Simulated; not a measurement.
# Second-order optical response of AlN

Aim: the second-order susceptibility of AlN, which has no centre of inversion. The cell comes from an older database entry, whose edges can differ from later determinations, mostly by under a per cent.

Main program and level: unnamed code; DFT, PBE, plane-wave PAW, default files, scalar-relativistic, independent-particle optical response without local fields.

Report form: the programs' logs are mostly left out.

The database entry behind the starting cell differs from later determinations by our own check (inner coordinate u about 0.002 short), so it need not match the best structure at ambient conditions.

**1. The structure**

Symmetry: P6_3mc, No. 186, hexagonal system. The conventional cell has a = 3.113 Å, b = 3.113 Å, c = 4.981 Å, α = 90.00°, β = 90.00°, γ = 120.00°. Nearest to Al lie 4 N at 1.89 Å. N has 4 Al at 1.89 Å nearest. Farther neighbours and most contacts between anions are not listed.

**2. Ground state and bands**

The self-consistent density comes first; it also tells whether there is a gap, which decides the occupations and the need for a Drude term.

This step: DFT, PBE, plane-wave PAW, default files, scalar-relativistic, ground state.

Input file input.yaml:

```yaml
crystal:
  lattice:
    - [3.113, 0.0, 0.0]
    - [-1.5565, 2.695937082, 0.0]
    - [0.0, 0.0, 4.981]
  atoms:
    - { symbol: Al, position: [0.6666666667, 0.3333333333, 0.5] }
    - { symbol: Al, position: [0.3333333333, 0.6666666667, 0.0] }
    - { symbol: "N", position: [0.6666666667, 0.3333333333, 0.88] }
    - { symbol: "N", position: [0.3333333333, 0.6666666667, 0.38] }
kpoints:
  mp_grid: { grid: [8, 8, 5] }
  band_path:
    path:
      - [[0.0, 0.0, 0.0], [0.5, 0.0, 0.0], [0.33333333, 0.33333333, 0.0], [0.0, 0.0, 0.0], [0.0, 0.0, 0.5], [0.5, 0.0, 0.5], [0.33333333, 0.33333333, 0.5], [0.0, 0.0, 0.5]]
      - [[0.5, 0.0, 0.5], [0.5, 0.0, 0.0]]
      - [[0.33333333, 0.33333333, 0.0], [0.33333333, 0.33333333, 0.5]]
    npoints: 7
scf:
  occupations: { method: fermi_dirac, width: 0.05 }
  n_extra_bands: 8
hamiltonian:
  xc: pbe
  pseudopotentials: { kind: paw }
output:
  forces: true
  stress: true
  populations: true
  write_bands: true
  write_density: true
  write_potential: true
  elf: true
  volumetric_format: npy
```

Started as:

```sh
$ dft run input.yaml --threads 4 --pin off --max-ram 8192MiB --backend cpu --events-out ev --progress --plain --runs-dir out
```

Wall time 1.2 s (4 threads of Arm Neoverse V1, shared host); peak memory 0.31 GiB; 4.1 s of CPU time.

Read-outs, printed or worked out from the files:

* free energy: -1848.4975 eV
* Fermi energy: 9.246 eV
* gap by band count: 4.213 eV
* electrons: 16
* symmetry operations: 12
* pressure: 3.722 GPa
* gap on the k-mesh: 4.213 eV
* volume: 41.80 Å³
* gap on the path: 4.213 eV
* least direct gap on the path: 4.213 eV

There is a gap, 4.21 eV on the path. The cell is left with a pressure of 3.7 GPa and forces up to 0.13 eV/Å, as it stands unrelaxed at this level.

**3. Spectrum**

The spectrum is a sum over vertical transitions between filled and empty bands at the fixed density, so many empty bands are needed.

This step: DFT, PBE, plane-wave PAW, default files, scalar-relativistic, independent-particle optical response without local fields.

input.yaml, the sections that differ from step 2:

```yaml
kpoints:
  mp_grid: { grid: [8, 8, 5] }
scf:
  occupations: { method: fixed }
output:
  optics:
    e_range: [0, 20]
    de: 0.05
    sigma: 0.1
    nscf_kmesh: { grid: [12, 12, 6] }
    bands: { spectra_wanted_up_to: 20 }
# crystal, hamiltonian: as in step 2
```

It took 14 s on 4 threads; peak memory 0.68 GiB.

Read-outs, printed or worked out from the files:

- electronic dielectric constant ε∞, mean over x, y and z (by symmetry where fewer were run): 4.651
- absorption onset, first axis (α over 10⁴ cm⁻¹, or the direct gap if that lies higher): 4.380 eV
- main peak of Im epsilon, first axis: 7.959 eV
- least direct gap on the mesh: 4.213 eV
- bands summed: 31
- spectra valid up to: 30.30 eV
- program's estimate of the k-sum error in Im epsilon: 0.12 %
- electrons in the f-sum: 12.42

The Im ε has structure finer than the step of the table below, so its rows give means over 1 eV, whole bins alone (the curve runs from 0 to 20 eV). Peaks (eV: height): E ∥ x or y 8.0: 10.0, 10.8: 7.49, 11.8: 6.00; E ∥ z 6.7: 10.2, 7.5: 10.1, 9.9: 7.65, 10.6: 6.32, 11.8: 7.90.

Im ε against photon energy; means over each step:

| photon energy (eV) | E ∥ x or y | E ∥ z |
| --- | --- | --- |
| 3 | 0 | 0 |
| 4 | 0.0333 | 0.113 |
| 5 | 0.776 | 0.884 |
| 6 | 2.27 | 3.82 |
| 7 | 6.69 | 9.44 |
| 8 | 8.57 | 5.68 |
| 9 | 5.43 | 4.34 |
| 10 | 4.38 | 6.13 |
| 11 | 5.48 | 4.54 |
| 12 | 5.56 | 6.02 |
| 13 | 4.58 | 4.11 |
| 14 | 2.94 | 2.48 |
| 15 | 1.79 | 1.95 |
| 16 | 1.20 | 1.20 |
| 17 | 0.890 | 0.886 |
| 18 | 0.476 | 0.460 |
| 19 | 0.411 | 0.422 |

**4. Second-order susceptibility**

The static χ(2) follows from first-order wave functions by the 2n+1 theorem, local fields included.

This step: DFT, PBE, plane-wave PAW, default files, scalar-relativistic, static second-order response by perturbation theory.

input.yaml, as its differences from that of step 3:

```diff
@@ -17,8 +17,3 @@
   pseudopotentials: { kind: paw }
-output:
-  optics:
-    e_range: [0, 20]
-    de: 0.05
-    sigma: 0.1
-    nscf_kmesh: { grid: [12, 12, 6] }
-    bands: { spectra_wanted_up_to: 20 }
+dielectric:
+  raman: true
```

It took 2.4 min on 4 threads; peak memory 1.6 GiB; 9.2 min of CPU time.

Numbers from this step:

* largest chi(2) component at low energy: 8.084 pm/V

Static second-order susceptibility; symmetry ties some of these components together. Chi2, by row:

| component | χ(2) (pm/V) | d (pm/V) |
| --- | --- | --- |
| xxz | -0.1 | -0.05 |
| yyz | -0.1 | -0.05 |
| zzz | -8.08 | -4.04 |

**5. Outcome**

```json
{
  "gap on the path": "4.21 eV",
  "least direct gap on the path": "4.21 eV",
  "electronic dielectric constant ε∞, mean over x, y and z (by symmetry where fewer were run) (independent particles)": "4.65",
  "absorption onset, first axis (α over 10⁴ cm⁻¹, or the direct gap if that lies higher)": "4.38 eV",
  "main peak of Im epsilon, first axis": "7.96 eV",
  "largest chi(2) component at low energy (second-order susceptibility)": "8.08 pm/V"
}
```

The largest component at low energy is 8.08 pm/V. In the base spectrum excitons and phonon-assisted transitions are missing, and so are local fields; PBE gaps are as a rule too small, which pulls the onset down and ε∞ up. In the base run ε includes the program's bounded estimate of what the bands above those summed add.

[Logs are printed without paths, hosts, clocks, repeated set-up lines and the standing remarks that a program may print on its own settings, such as how far it seeks lower states.]

[Hosts, paths, dates, database ids (printed as entryN), source tags and the programs' standing remarks are cut or masked in the printed files.]
